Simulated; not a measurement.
# Monolayer Bi2Te3, strain +4 %: surface electronic structure

Aim: the bands that angle-resolved photoemission would see on monolayer Bi2Te3, strain +4 %, and the vacuum level. Spin–orbit coupling is left out of the bands unless a step names it.

Method: DFT, PBEsol, plane-wave PAW, scalar-relativistic; PAW set soft_1.

## 1. The structure

The cell holds 5 atoms: 3 Te and 2 Bi. Cell: a = 4.561 Å, b = 4.561 Å, c = 22.553 Å, α = 90.0°, β = 90.0°, γ = 120.0°. It derives from Bi2Te3. How the cell was made: sheets cut from a layered crystal; 1 sheet; biaxial strain (%): 4. Regions: L1, 1 atom (1 Te); L2, 1 atom (1 Bi); L3, 1 atom (1 Te); rest, 2 atoms (1 Bi and 1 Te). Vacuum lies along c.

## 2. Relaxing the atoms

The cut or typed positions aren't at rest, and spectra shift with geometry, so the relaxation comes first. A dispersion term is on.

input.yaml

```yaml
crystal:
  lattice:
    - [4.56144, 0.0, 0.0]
    - [-2.28072, 3.9503229178, 0.0]
    - [0.0, 0.0, 22.5530903334]
  atoms:
    - { symbol: Te, position: [0.333333333, 0.666666667, 0.667451339] }
    - { symbol: Bi, position: [0.0, 0.0, 0.590148769] }
    - { symbol: Te, position: [0.666666667, 0.333333333, 0.5] }
    - { symbol: Bi, position: [0.333333333, 0.666666667, 0.409851231] }
    - { symbol: Te, position: [0.0, 0.0, 0.332548661] }
kpoints:
  mp_grid: { grid: [6, 6, 1] }
scf:
  occupations: { method: fermi_dirac, width: 0.02 }
  n_extra_bands: 8
hamiltonian:
  xc: pbesol
  pseudopotentials: { kind: paw, paw: { folder: soft_1 }, xc_functional: pbe }
  dispersion: d3bj
output:
  forces: true
  write_potential: true
  volumetric_format: []
relax:
  f_tol: 0.03
  max_steps: 45
```

Started as:

```
$ dft run input.yaml --threads 4 --pin off --max-ram 11264MiB --backend cpu --events-out ev --progress --plain --runs-dir out
```

Numbers of over 12 decimals in the logs are rounded to 6 here.

The log of the run:

```text
scf.n_extra_bands = 8 over 39 filled bands (N_el = 78.0): the run solves 47 bands
Engine: dft, x86_64-unknown-linux-gnu
Pseudopotentials: kind: paw
Pseudopotential: Te, paw, valence charge 16, recommended cutoff 420 eV (normal), soft_1/Te.paw
Pseudopotential: Bi, paw, valence charge 15, recommended cutoff 420 eV (normal), soft_1/Bi.paw
Functional definition: PBEsol
  exchange = pbesol_x
  correlation = pbesol_c
Crystal: 5 atoms, lattice volume = 406.388 Å³
Basis set: ecut = 420 eV, 8013 PW (Γ), exchange–correlation on 64×64×320 points (8 copies of the dense FFT grid, shifted against one another)
Bands: 47, of which v1, the nominal top of the filled ones, is band 39 counted from 1 (38 counted from 0)
Symmetry: 12 space group operations
Space group: P-3m1 (ITA 164), of the structure as read, at distance tolerance 7.4e-5 Å
k-points: 7 of 36
Non-local potential: Te, projectors of the file, l = 0: 2, l = 1: 2, l = 2: 2, l = 3: 1
Non-local potential: Bi, projectors of the file, l = 0: 2, l = 1: 2, l = 2: 2, l = 3: 1
PAW form: soft (Blöchl's): semilocal exchange-correlation on the pseudo side does not see the compensation charge
PAW frozen core: Te, regenerated for the run's functional, and the local potential with it (the file was generated under x = pbe(κ = 0.804, μ = 0.219515), c = pbe(β = 0.066725))
PAW frozen core: Bi, regenerated for the run's functional, and the local potential with it (the file was generated under x = pbe(κ = 0.804, μ = 0.219515), c = pbe(β = 0.066725))
PAW one-centre angular grid: Te, 590 points (default); XC on 64 Gauss nodes
PAW one-centre angular grid: Bi, 590 points (default); XC on 64 Gauss nodes
Initial density: superposition of atomic densities (neutral atoms: chi_scale 0, normalization atom)
Initial wavefunctions: pseudopotential atomic-orbital guess
Functional: x = pbesol(κ = 0.804, μ = 0.123457), c = pbesol(β = 0.046)
iter 1 solved again at ethr=2.54e-3 eV; its pass at ethr=3.10e-3 eV (dr2=1.98e0 eV) is discarded
SCF iter   1: F=—  HF=-45196.317354 eV  |F-HF|=—  |Δ(HF+E_count)|=         —  Δρ=1.31e-2  dr2=1.94e0  ethr=2.54e-3  ⟨swp⟩=1.1  Hψ=2038  notcnv=0
preconditioner: auto → Resta (q_TF=auto, 2.072 Å⁻¹)  ε∞=2.5  [insulator: Δε(μ)=1.114 eV  Ē_g=8.079 eV  σ=0.020 eV  W_gap=1.00  n_scr=68 (ndim 8)  ℏωp=9.7 eV  f_vac=0.519  D(μ)=0.00/eV (n_scr^D=0)  ε∞_Penn≈2.5  vacuum switching on, ρ_ref=4.7e-3 e/Å³]
SCF iter   2: F=—  HF=-45196.009719 eV  |F-HF|=—  |Δ(HF+E_count)|=   3.08e-1  Δρ=6.23e-3  dr2=1.07e0  ethr=2.48e-3  ⟨swp⟩=3.7  Hψ=603  notcnv=0  defer=3
SCF iter   3: F=—  HF=-45195.943953 eV  |F-HF|=—  |Δ(HF+E_count)|=   6.58e-2  Δρ=4.53e-3  dr2=3.95e-1  ethr=1.37e-3  ⟨swp⟩=3.0  Hψ=468  notcnv=0  defer=10
SCF iter   4: F=—  HF=-45195.909069 eV  |F-HF|=—  |Δ(HF+E_count)|=   3.49e-2  Δρ=2.40e-3  dr2=6.73e-2  ethr=5.06e-4  ⟨swp⟩=2.0  Hψ=381  notcnv=0  defer=11
SCF iter   5: F=—  HF=-45195.903155 eV  |F-HF|=—  |Δ(HF+E_count)|=   5.91e-3  Δρ=5.92e-4  dr2=2.39e-3  ethr=8.63e-5  ⟨swp⟩=3.0  Hψ=412  notcnv=0  defer=11
SCF iter   6: F=—  HF=-45195.903533 eV  |F-HF|=—  |Δ(HF+E_count)|=   3.77e-4  Δρ=1.16e-4  dr2=4.70e-5  ethr=3.07e-6  ⟨swp⟩=2.0  Hψ=396  notcnv=0  defer=11
SCF iter   7: F=-45195.903562 eV  HF=-45195.903577 eV  |F-HF|=1.47e-5  |Δ(HF+E_count)|=   4.42e-5  Δρ=3.53e-5  dr2=1.84e-5  ethr=2.88e-8  ⟨swp⟩=12.0  Hψ=3134  notcnv=0
SCF 1 converged in 7 iterations: F = -45195.903562 eV  dr2 = 1.84e-5
  greatest PAW one-centre occupation: 0.998 electrons in one spin orbital (limit 2), on the Te atom at site 4 (counted from 0), in its partial waves of l = 2
relax step   1: F+E_penalty+E_count = -45195.90356238 eV  Δ(F+E_penalty+E_count) = +0.000e0 eV  max|allowed force component| = 7.542e-1 eV/Å  Δτ_max = 0.0000 Å  (7 SCF iters, dr2 threshold 2.25e-5 eV, accepted)
Initial density: handed on by an earlier stage of this run
Initial wavefunctions: those handed on with the density
iter 1 solved again at ethr=3.98e-5 eV; its pass at ethr=3.10e-3 eV (dr2=3.10e-2 eV) is discarded
SCF iter   1: F=—  HF=-45196.066368 eV  |F-HF|=—  |Δ(HF+E_count)|=         —  Δρ=2.76e-3  dr2=3.30e-2  ethr=3.98e-5  ⟨swp⟩=2.0  Hψ=1382  notcnv=0  defer=11
preconditioner: auto → Resta (q_TF=auto, 2.072 Å⁻¹)  ε∞=2.4  [insulator: Δε(μ)=0.580 eV  Ē_g=8.173 eV  σ=0.020 eV  W_gap=1.00  n_scr=68 (ndim 8)  ℏωp=9.7 eV  f_vac=0.540  D(μ)=0.00/eV (n_scr^D=0)  ε∞_Penn≈2.4  vacuum switching on, ρ_ref=4.8e-3 e/Å³]
SCF iter   2: F=—  HF=-45196.063103 eV  |F-HF|=—  |Δ(HF+E_count)|=   3.26e-3  Δρ=1.41e-3  dr2=1.68e-2  ethr=3.98e-5  ⟨swp⟩=3.1  Hψ=450  notcnv=0  defer=11
SCF iter   3: F=—  HF=-45196.062455 eV  |F-HF|=—  |Δ(HF+E_count)|=   6.48e-4  Δρ=9.98e-4  dr2=1.38e-2  ethr=2.15e-5  ⟨swp⟩=3.1  Hψ=451  notcnv=0  defer=11
SCF iter   4: F=—  HF=-45196.061090 eV  |F-HF|=—  |Δ(HF+E_count)|=   1.36e-3  Δρ=1.42e-4  dr2=8.12e-5  ethr=1.77e-5  ⟨swp⟩=2.6  Hψ=387  notcnv=0  defer=11
SCF iter   5: F=-45196.061135 eV  HF=-45196.061133 eV  |F-HF|=2.32e-6  |Δ(HF+E_count)|=   4.26e-5  Δρ=3.57e-5  dr2=6.84e-6  ethr=4.56e-8  ⟨swp⟩=13.0  Hψ=3129  notcnv=0
SCF 2 converged in 5 iterations: F = -45196.061135 eV  dr2 = 6.84e-6
relax step   2: F+E_penalty+E_count = -45196.06113514 eV  Δ(F+E_penalty+E_count) = -1.576e-1 eV  max|allowed force component| = 2.822e-1 eV/Å  Δτ_max = 0.1948 Å  (5 SCF iters, dr2 threshold 3.55e-5 eV, accepted)
SCF iter   1: F=—  HF=-45196.093785 eV  |F-HF|=—  |Δ(HF+E_count)|=         —  Δρ=1.74e-3  dr2=3.64e-2  ethr=1.70e-4  ⟨swp⟩=6.0  Hψ=1008  notcnv=0  defer=11
preconditioner: auto → Resta (q_TF=auto, 2.072 Å⁻¹)  ε∞=2.4  [insulator: Δε(μ)=0.511 eV  Ē_g=8.252 eV  σ=0.020 eV  W_gap=1.00  n_scr=68 (ndim 8)  ℏωp=9.7 eV  f_vac=0.548  D(μ)=0.00/eV (n_scr^D=0)  ε∞_Penn≈2.4  vacuum switching on, ρ_ref=4.9e-3 e/Å³]
SCF iter   2: F=—  HF=-45196.092980 eV  |F-HF|=—  |Δ(HF+E_count)|=   8.05e-4  Δρ=1.46e-3  dr2=3.34e-2  ethr=4.66e-5  ⟨swp⟩=3.1  Hψ=515  notcnv=0  defer=11
SCF iter   3: F=—  HF=-45196.089901 eV  |F-HF|=—  |Δ(HF+E_count)|=   3.08e-3  Δρ=7.76e-4  dr2=2.65e-3  ethr=4.28e-5  ⟨swp⟩=3.0  Hψ=433  notcnv=0  defer=11
SCF iter   4: F=—  HF=-45196.089998 eV  |F-HF|=—  |Δ(HF+E_count)|=   9.74e-5  Δρ=2.08e-4  dr2=1.42e-4  ethr=3.40e-6  ⟨swp⟩=2.0  Hψ=359  notcnv=0  defer=11
SCF iter   5: F=—  HF=-45196.090023 eV  |F-HF|=—  |Δ(HF+E_count)|=   2.48e-5  Δρ=3.75e-5  dr2=5.31e-6  ethr=1.82e-7  ⟨swp⟩=2.0  Hψ=454  notcnv=0  defer=11
SCF iter   6: F=-45196.090026 eV  HF=-45196.090026 eV  |F-HF|=1.58e-7  |Δ(HF+E_count)|=   3.04e-6  Δρ=8.64e-6  dr2=3.14e-7  ethr=6.38e-9  ⟨swp⟩=11.0  Hψ=2734  notcnv=0
SCF 3 converged in 6 iterations: F = -45196.090026 eV  dr2 = 3.14e-7
relax step   3: F+E_penalty+E_count = -45196.09002584 eV  Δ(F+E_penalty+E_count) = -2.889e-2 eV  max|allowed force component| = 2.412e-2 eV/Å  Δτ_max = 0.0902 Å  (6 SCF iters, dr2 threshold 4.98e-6 eV, accepted)
iter 1 solved again at ethr=4.03e-10 eV; its pass at ethr=3.10e-3 eV (dr2=3.15e-7 eV) is discarded
SCF iter   1: F=—  HF=-45196.090025 eV  |F-HF|=—  |Δ(HF+E_count)|=         —  Δρ=8.64e-6  dr2=3.15e-7  ethr=4.03e-10  ⟨swp⟩=1.0  Hψ=826  notcnv=0  defer=11
preconditioner: auto → Resta (q_TF=auto, 2.072 Å⁻¹)  ε∞=2.4  [insulator: Δε(μ)=0.495 eV  Ē_g=8.252 eV  σ=0.020 eV  W_gap=1.00  n_scr=68 (ndim 8)  ℏωp=9.7 eV  f_vac=0.548  D(μ)=0.00/eV (n_scr^D=0)  ε∞_Penn≈2.4  vacuum switching on, ρ_ref=4.9e-3 e/Å³]
SCF iter   2: F=—  HF=-45196.090026 eV  |F-HF|=—  |Δ(HF+E_count)|=   1.29e-6  Δρ=4.65e-6  dr2=1.55e-7  ethr=4.03e-10  ⟨swp⟩=2.6  Hψ=463  notcnv=0  defer=11
SCF iter   3: F=—  HF=-45196.090026 eV  |F-HF|=—  |Δ(HF+E_count)|=   8.12e-8  Δρ=3.12e-6  dr2=1.66e-7  ethr=1.28e-10  ⟨swp⟩=9.1  Hψ=2033  notcnv=0
SCF iter   4: F=-45196.090026 eV  HF=-45196.090026 eV  |F-HF|=1.36e-9  |Δ(HF+E_count)|=   1.69e-8  Δρ=6.08e-7  dr2=3.17e-9  ethr=1.28e-10  ⟨swp⟩=7.7  Hψ=2078  notcnv=0
SCF 4 converged in 4 iterations: F = -45196.090026 eV  dr2 = 3.17e-9
relax step   4: F+E_penalty+E_count = -45196.09002593 eV  Δ(F+E_penalty+E_count) = -8.255e-8 eV  max|allowed force component| = 2.424e-2 eV/Å  Δτ_max = 0.0000 Å  (4 SCF iters, accepted)
NSCF: frozen V_eff on 7 k-points
the band table was solved once a step of the walk had ended and its energy, with any forces and stress, was formed, with the checks that follow a solve (1731 applications of the Hamiltonian). They found nothing against the state; the energy, forces and stress were not computed again (output.eigenvalues in the input reference)
SCF converged after 4 iterations
Free energy (F): -45196.090026 eV
Harris-Foulkes:  -45196.090026 eV  (|F-HF|=1.36e-9)
Internal energy: -45196.090026 eV  (E = F + TS)
E sigma→0 (E₀):  -45196.090026 eV
Entropy (-TS):   -0.000000 eV (-0.000 meV/atom)
Fermi energy:    0.445432 eV
--- Per-component energies (eV) ---
  E_band       = -1637.323647
  E_kinetic    = 1020.191487
  E_local      = -49814.169719  (includes V_loc(G=0)·N_el)
  E_nonlocal   = 1026.468854
  E_hartree    = 24236.214323
  E_xc         = -665.112967
  E_vxc        = -566.713264  (∫ρ·V_xc dr)
  E_paw        = -34796.475943  (= ΣΔE_a)
  E_vpaw       = -1775.537937  (= ΣTr[D̂ρ^β])
  E_aug_tail   = 0.000656  (compensation charges beyond the density's cutoff)
  E_ewald      = 13797.075316
  E_disp       = -1.586055  (pairwise vdW)
  E_core_change = 1.304022  (= ΣΔE_core)
  E_smearing   = -0.000000  (= −TS)
  E_closure    = -0.000000  (closes the sum)
  Σ components = -45196.090026   (vs F -45196.090026, Δ=0.00e0)
--- Forces (eV/Å), atoms counted from 1 ---
  atom   1  Te     0.00000000    -0.00000000     0.02042175
  atom   2  Bi     0.00000000     0.00000000    -0.02424238
  atom   3  Te    -0.00000000     0.00000000     0.00000000
  atom   4  Bi     0.00000000    -0.00000000     0.02424238
  atom   5  Te     0.00000000     0.00000000    -0.02042175
  max |Σ_I F_I| component: 3.47e-18 eV/Å
--- Band table (eV; the first three rows and the last of 7) ---
  k-point 0: bands = [... 35 lower, -0.3461, -0.3400, -0.3400, -0.3343, 0.6750, 1.6050, 1.6050, 2.1686, ... 4 higher]
  k-point 1: bands = [... 35 lower, -0.5475, -0.2679, -0.1789, 0.1795, 1.3062, 2.0009, 2.2170, 2.5650, ... 4 higher]
  k-point 2: bands = [... 35 lower, -1.1704, -0.3519, -0.2143, -0.0416, 1.7007, 2.5114, 2.9915, 3.3223, ... 4 higher]
  k-point 6: bands = [... 35 lower, -1.6956, -0.5201, 0.1040, 0.1040, 2.7050, 2.9446, 2.9446, 4.4221, ... 4 higher]
--- Relaxed structure (4 steps of the walk, 4 accepted, 0 SCFs on fresh bases) ---
  F+E_penalty+E_count = -45196.09002593 eV   max|allowed force component| = 2.424e-2 eV/Å
  atoms:
    - { symbol: Te, position: [0.333333, 0.666667, 0.654831] }
    - { symbol: Bi, position: [-4.483415820190231e-17, -1.7023419709540433e-17, 0.583930] }
    - { symbol: Te, position: [0.666667, 0.333333, 0.500000] }
    - { symbol: Bi, position: [0.333333, 0.666667, 0.416070] }
    - { symbol: Te, position: [-3.793996122436586e-17, -1.7023419709540433e-17, 0.345169] }
```

Run time: 38 s. Hardware: 4 threads of Intel Xeon at 2.50GHz (Skylake/Cascade Lake), shared host; peak memory 0.83 GiB; 72 s of CPU time.

The steps of the relaxation:

| step | energy less that of the first step (eV) | largest force component (eV/Å) |
| --- | --- | --- |
| 1 | 0.0000 | 0.7542 |
| 2 | -0.1576 | 0.2822 |
| 3 | -0.1865 | 0.0241 |
| 4 | -0.1865 | 0.0242 |

The run keeps the 12 symmetry operations that it works with, so distortions that break them were not tested.

The atoms that moved most (Å):

| atom | dx | dy | dz | length |
| --- | --- | --- | --- | --- |
| Te5 | 0.000 | 0.000 | 0.285 | 0.285 |
| Te1 | 0.000 | 0.000 | -0.285 | 0.285 |
| Bi4 | 0.000 | 0.000 | 0.140 | 0.140 |
| Bi2 | 0.000 | 0.000 | -0.140 | 0.140 |

Final coordinates:

```xyz
5
Lattice="4.5614 0.0000 0.0000 -2.2807 3.9503 0.0000 0.0000 0.0000 22.5531" Properties=species:S:1:pos:R:3
Te    0.0000    2.6335   14.7685
Bi    0.0000    0.0000   13.1694
Te    2.2807    1.3168   11.2765
Bi    0.0000    2.6335    9.3837
Te    0.0000    0.0000    7.7846
```

This step gave:

```
free energy                                                         : -45196.0900 eV
Fermi energy                                                        : 0.4454 eV
symmetry operations                                                 : 12
gap on the k-mesh                                                   : 0.4955 eV
ionisation potential, upper face                                    : 5.709 eV
upper vacuum level less the lowest empty level (Kohn–Sham affinity) : 5.213 eV
ionisation potential, lower face                                    : 5.709 eV
```

The relaxation ends 37 meV an atom lower, with a largest force component of 0.024 eV/Å.

## 3. Layer-resolved bands, DOS and potential

The main run: bands along the zone's path, the projected DOS and the planar potential.

input.yaml

```yaml
crystal:
  lattice:
    - [4.56144, 0.0, 0.0]
    - [-2.28072, 3.9503229178, 0.0]
    - [0.0, 0.0, 22.5530903334]
  atoms:
    - { symbol: Te, position: [0.3333333333, 0.6666666667, 0.65483056] }
    - { symbol: Bi, position: [0.0, 0.0, 0.5839304275] }
    - { symbol: Te, position: [0.6666666667, 0.3333333333, 0.5] }
    - { symbol: Bi, position: [0.3333333333, 0.6666666667, 0.4160695725] }
    - { symbol: Te, position: [0.0, 0.0, 0.34516944] }
kpoints:
  mp_grid: { grid: [6, 6, 1] }
scf:
  occupations: { method: fermi_dirac, width: 0.02 }
  n_extra_bands: 11
hamiltonian:
  xc: pbesol
  pseudopotentials: { kind: paw, paw: { folder: soft_1 }, xc_functional: pbe }
output:
  forces: true
  write_potential: true
  volumetric_format: []
  dos:
    projected: true
    de: 0.05
    e_range: [-30, 12]
    method: { smearing: { sigma: 0.12, scheme: gaussian } }
  eigenstates:
    kpoints:
      - [0.33333333, 0.33333333, 0.0]
      - [0.31666667, 0.31666667, 0.0]
      - [0.3, 0.3, 0.0]
      - [0.28333333, 0.28333333, 0.0]
      - [0.26666667, 0.26666667, 0.0]
      - [0.25, 0.25, 0.0]
      # [... 40 more points ...]
      - [0.36666667, 0.26666667, 0.0]
      - [0.35, 0.3, 0.0]
    e_range: [-8.0, 6.0]
    unfold:
      supercell_matrix: [[1, 0, 0], [0, 1, 0], [0, 0, 1]]
      layers:
        axis: 3
        edges: [0.16781, 0.443033, 0.443133, 0.556867, 0.556967, 0.83219]
```

The log of the run:

```text
[...]
Crystal: 5 atoms, lattice volume = 406.388 Å³
Basis set: ecut = 420 eV, 8013 PW (Γ), exchange–correlation on 64×64×320 points (8 copies of the dense FFT grid, shifted against one another)
Bands: 50, of which v1, the nominal top of the filled ones, is band 39 counted from 1 (38 counted from 0)
Symmetry: 12 space group operations
[...]
k-points: 7 of 36
[...]
SCF iter   9: F=-45194.503971 eV  HF=-45194.503971 eV  |F-HF|=1.37e-8  |Δ(HF+E_count)|=   1.38e-7  Δρ=1.62e-6  dr2=1.61e-8  ethr=1.28e-10  ⟨swp⟩=23.0  Hψ=3043  notcnv=0
SCF 1 converged in 9 iterations: F = -45194.503971 eV  dr2 = 1.61e-8
[...]
NSCF: frozen V_eff on 48 k-points
SCF converged after 9 iterations
Free energy (F): -45194.503971 eV
[...]
Internal energy: -45194.503971 eV  (E = F + TS)
E sigma→0 (E₀):  -45194.503971 eV
Entropy (-TS):   -0.000000 eV (-0.000 meV/atom)
Fermi energy:    0.445289 eV
[...]
--- Forces (eV/Å), atoms counted from 1 ---
  atom   1  Te     0.00000000    -0.00000000     0.10976703
  atom   2  Bi     0.00000000     0.00000000     0.04286397
  atom   3  Te     0.00000000     0.00000000     0.00000000
  atom   4  Bi     0.00000000    -0.00000000    -0.04286397
  atom   5  Te     0.00000000     0.00000000    -0.10976703
  max |Σ_I F_I| component: 1.85e-17 eV/Å
--- Band table (eV; the first three rows and the last of 7) ---
  k-point 0: bands = [... 35 lower, -0.3462, -0.3402, -0.3402, -0.3344, 0.6749, 1.6048, 1.6048, 2.1684, ... 7 higher]
  k-point 1: bands = [... 35 lower, -0.5476, -0.2680, -0.1790, 0.1794, 1.3060, 2.0008, 2.2169, 2.5649, ... 7 higher]
  k-point 2: bands = [... 35 lower, -1.1705, -0.3520, -0.2144, -0.0417, 1.7006, 2.5113, 2.9914, 3.3222, ... 7 higher]
  k-point 6: bands = [... 35 lower, -1.6957, -0.5202, 0.1039, 0.1039, 2.7048, 2.9444, 2.9444, 4.4220, ... 7 higher]
```

It took 39 s on 4 threads; peak memory 1.1 GiB.

Reading the cycles: dr2 is the Hartree energy of the density residual (eV), the measure of convergence; HF is the Harris–Foulkes estimate of the energy, which meets the free energy F at convergence.

This step gave:

```
free energy                                                         : -45194.5040 eV
Fermi energy                                                        : 0.4453 eV
zero of energy                                                      : valence-band maximum
share of occupied states in no projected shell                      : 0.004 of the occupied states in the window
ionisation potential, upper face                                    : 5.659 eV
upper vacuum level less the lowest empty level (Kohn–Sham affinity) : 5.214 eV
ionisation potential, lower face                                    : 5.659 eV
gap on the path                                                     : 0.445 eV
```

A(k,E), total over k along the path and E. Zero: valence-band maximum.

Ten even steps from '_' (0.0 eV⁻¹) to '@' (5.3 eV⁻¹), each cell a mean:
```
======----::::....______________::::::::::::......::====----
====----==++--____________________..--======++++++++====++++
____..::::..::++::______________::------::::::------::..____
--::::::::--::::++==::......::====----======------::::::::--
++****++==++++==::==****++**++----======--------::::--==++++
______::::::..--++--::::--::::==++--::..........::==::..____
____________::::--++++++++++++::::::::::::::::::..__________
__________________..::--::----::..__________________________
--::::::....::::--::..........::::::::..____________....::--
--==++**####****++**%%@@@@@@%%##**++++########**######**==--
::..........::--++****%%@@%%##==--==--::....::::..........::
::::::::::--======++##%%##%%####**==--====----------::::::::
==----==++++++==--====..____----++**++==++==--------========
------==--::::--==::__________..::..--++++**######++--------
==--::..::==++::__________________::::______......--++++====
====++==--..________________________..::::....____..::--====
__________________________________________..::::::....______
____________________________________________________________
____________________________________________________________
____________________________________________________________
____________________________________________________________
____________________..::::::..______________________________
```
Columns: k along the path (Å⁻¹) from 0 to 2.17; rows upwards: E (eV) from -7.43 to 4.98.

A(k,E), top over k along the path and E. Zero: valence-band maximum.

Ten even steps from '0' (0.00 eV⁻¹) to '9' (2.07 eV⁻¹), each cell a mean:
```
333322111000000012112211113323
443234300000000000233444443344
001210241000000013322222222100
322223224421112433334333322333
566545542356555334443333223566
000232135322222453211111243100
000001223455554222222222100000
000000000122222210000000000000
222111122211111222210000001122
345566655679998754566666666543
111011235668987434321112110011
223333344566566764444333332222
443455543330002345544443334444
334432123100000121244566643333
322123320000000001100000124333
334321000000000000011100001233
000000000000000000000011111000
000000000000000000000000000000
000000000000000000000000000000
000000000000000000000000000000
000000000000000000000000000000
000000000012221000000000000000
```
Columns: k along the path (Å⁻¹) from 0 to 2.17; rows upwards: E (eV) from -7.43 to 4.98.

(Continued in part 2 of 2.)

[Logs are printed without paths, hosts, clocks, repeated set-up lines and the standing remarks that a program may print on its own settings, such as how far it seeks lower states.]

[Hosts, paths, dates, database ids (printed as entryN), source tags and the programs' standing remarks are cut or masked in the printed files.]

[Maps of the electrostatic potential energy from the program leave out the sawtooth potential of an applied field or a dipole correction, so their vacuum need not be flat; work functions include it.]
